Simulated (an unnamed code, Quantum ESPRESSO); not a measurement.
# AlN (P6_3mc): modes at Γ and the response to a field, part 2 of 2

Wanted: the vibrations of AlN (P6_3mc) at Γ, by two programs.

Quantum ESPRESSO 7.5; DFT LDA, scalar-relativistic, plane waves, PseudoDojo norm-conserving pseudopotentials.

So far, highest mode moved by the LO-TO term (cm⁻¹): step 10 (modes along a direction of q (1 0 0)) 923; step 11 (q direction 0×0×1) 897; step 12 (q direction 1×1×1) 915.

The database entry behind the starting cell differs from later determinations by our own check (inner coordinate u about 0.002 short), so it need not match the best structure at ambient conditions.

## 13. The same in the unnamed code

A second program on the same cell, potentials, cutoff and meshes tests the implementation of the phonon response, not its convergence. Its field response is summed in its own way. Its k mesh is centred on Γ.

This step: DFT LDA, scalar-relativistic, plane waves, PseudoDojo norm-conserving pseudopotentials (unnamed code).

input.yaml

```yaml
crystal:
  lattice:
    - [3.079944055, 0.0, 0.0]
    - [-1.5399720275, 2.6673097939, 0.0]
    - [0.0, 0.0, 4.929289799]
  atoms:
    - { symbol: Al, position: [0.3333333333, 0.6666666667, -0.000996343] }
    - { symbol: Al, position: [0.6666666667, 0.3333333333, 0.499003657] }
    - { symbol: "N", position: [0.3333333333, 0.6666666667, 0.380996343] }
    - { symbol: "N", position: [0.6666666667, 0.3333333333, 0.880996343] }
kpoints:
  mp_grid: { grid: [9, 9, 4] }
hamiltonian:
  xc: lda
  pseudopotentials: { kind: nc, accuracy: standard }
scf:
  occupations: { method: fixed }
output:
  eigenvalues: true
basis:
  ecutwfc: 979.61
phonons:
  method: dfpt
  dielectric: true
  rigid_motions: translations
```

On the command line:

```console
> dft run input.yaml --threads 4 --pin off --max-ram 8192MiB --backend cpu --events-out ev --progress --plain --runs-dir out
```

Wall time 27 s (4 threads of Arm Neoverse V2, shared host); peak memory 0.96 GiB.

Numbers from this step:

```
sum-rule residual before enforcement     : 1.40e-4 eV/Å²
miss of the charge sum rule              : 0.002224 e
estimated error of the dielectric tensor : 0.01278
estimated error of the Born charges      : 0.01164 e
mean high-frequency dielectric constant  : 4.416
mean static dielectric constant          : 8.365
highest mode moved by the LO-TO term     : 922.6 cm⁻¹
```

Transverse modes. Infrared lines, with heights relative to the strongest:

```
position (cm⁻¹)  label  IR intensity ((D/Å)²/amu), degenerate modes summed, relative
            242     E2                                                           0.0
            556     B1                                                           0.0
            627     A1                                                            57
            675     E2                                                           0.0
            685     E1                                                           100
            738     B1                                                           0.0
```

The log warns that the force constants on this k mesh are to be taken as unconverged.

## 14. The two compared: QE PseudoDojo and the unnamed code, PseudoDojo

Worked out from the results:

```yaml
root_mean_square_difference: 0.01 cm⁻¹
largest_difference: 0.01 cm⁻¹
```

Frequencies side by side, by row:

```
q (reciprocal lattice)  mode  QE PseudoDojo (cm⁻¹)  unnamed, PseudoDojo (cm⁻¹)
                 0 0 0     1                     0                          0
                 0 0 0     2                     0                          0
                 0 0 0     3                     0                          0
                 0 0 0     4                 241.6                      241.6
                 0 0 0     5                 241.6                      241.6
                 0 0 0     6                 555.7                      555.7
                 0 0 0     7                 626.8                      626.8
                 0 0 0     8                 674.9                      674.9
                 0 0 0     9                 674.9                      674.9
                 0 0 0    10                 685.2                      685.2
                 0 0 0    11                 685.2                      685.2
                 0 0 0    12                 737.8                      737.8
```

The two runs side by side. Further quantities:

```
                                                                               quantity  QE PseudoDojo  unnamed, PseudoDojo
                                                                                mean ε∞          4.415               4.416
largest Born charge in size (e; the first before, the second after the charge sum rule)          2.562               2.562
                                                       summed IR intensity ((D/Å)²/amu)          98.62               98.65
```

At the zone centre the largest difference (acoustic modes at Γ apart) is 0.001 % of the highest mode.

## 15. What came out

```json
{"space group after relaxation": "P6_3mc", "volume per atom": "10.1 Å³", "gap on the k-mesh": "4.51 eV", "highest optical zone-centre mode (no LO-TO term)": "737.8 cm⁻¹", "lowest optical zone-centre mode": "241.6 cm⁻¹", "highest mode moved by the LO-TO term": "922.6 cm⁻¹", "mean high-frequency dielectric constant": "4.42", "largest Born charge in size (third of the trace)": "2.56 e", "mean static dielectric constant": "8.36", "imaginary optical modes at the zone centre (no q mesh in this session)": "none", "largest difference from the unnamed code, PseudoDojo": "0.01 cm⁻¹"}
```

At the LDA level the optical modes of AlN (P6_3mc) at the zone centre (no LO-TO term) run from 242 to 738 cm⁻¹. Along the directions run, the highest mode that the macroscopic field moves lies at 923 cm⁻¹. Lattice motion raises the mean dielectric constant from 4.415 to 8.363. The Born charge of N is -2.562 e against a formal charge of -3, somewhat under it. Of the 9 optical modes, 4 are Raman active alone, 2 are silent and 3 are both infrared and Raman active. QE PseudoDojo and the unnamed code, PseudoDojo agree to 0.01 cm⁻¹ (0.001 % of the highest mode compared) on all solved modes but the acoustic ones at Γ, without the LO-TO term. These are harmonic frequencies at zero temperature: anharmonic shifts and linewidths and thermal expansion are left out. The relaxation ran at 72 Ry, under the 84 Ry recommended for these files; the stress of so short a basis can leave the cell about one per cent too small. The unnamed code warns that the cutoff lies 14 % under the one recommended for these files; agreement at one cutoff is not convergence. The unnamed code's log warns that force constants on this k mesh are to be taken as unconverged, an error that the frequencies of both programs share.

Computed beside measured:

| quantity | measured | LDA PseudoDojo norm-conserving, Quantum ESPRESSO |
| --- | --- | --- |
| lattice constant a (Å) | 3.111 | 3.080 (-1.0 %) |
| Raman mode, E2(low), bond-bending E2^1 (cm⁻¹) | 249 | 242 (-3.0 %) |
| Raman mode, A1(TO) (cm⁻¹) | 610 | 627 (+2.8 %) |
| Raman mode, E2(high), E2^2 (cm⁻¹) | 657 | 675 (+2.7 %) |
| Raman mode, E1(TO) (cm⁻¹) | 669 | 685 (+2.4 %) |

Measured values from arxiv:1112.6088 (2011) and arxiv:cond-mat/0301045 (2003).

**Verdict.** Measured modes were matched to the nearest mode of that symmetry; at LDA PseudoDojo norm-conserving, Quantum ESPRESSO, 4 of them have a partner, and the computed frequencies miss them by 2.7 % on average (mean signed +1.2 %), which is good agreement. The lattice constant a is off by -1.0 %: fair agreement. The grades are ours: good and fair within 0.7 and 1.5 % for the lattice constant a and 3 and 7 % for the Raman mode. Zero-point motion and thermal expansion (measured at up to 300 K) are not in the computed lattice constants and Raman mode. Limits of convergence are named above.

[Host names and launcher messages were left out of these logs when they were recorded.]

[Logs are printed without paths, hosts, clocks, repeated set-up lines and the standing remarks that a program may print on its own settings, such as how far it seeks lower states.]

[Hosts, paths, dates, database ids (printed as entryN), source tags and the programs' standing remarks are cut or masked in the printed files.]
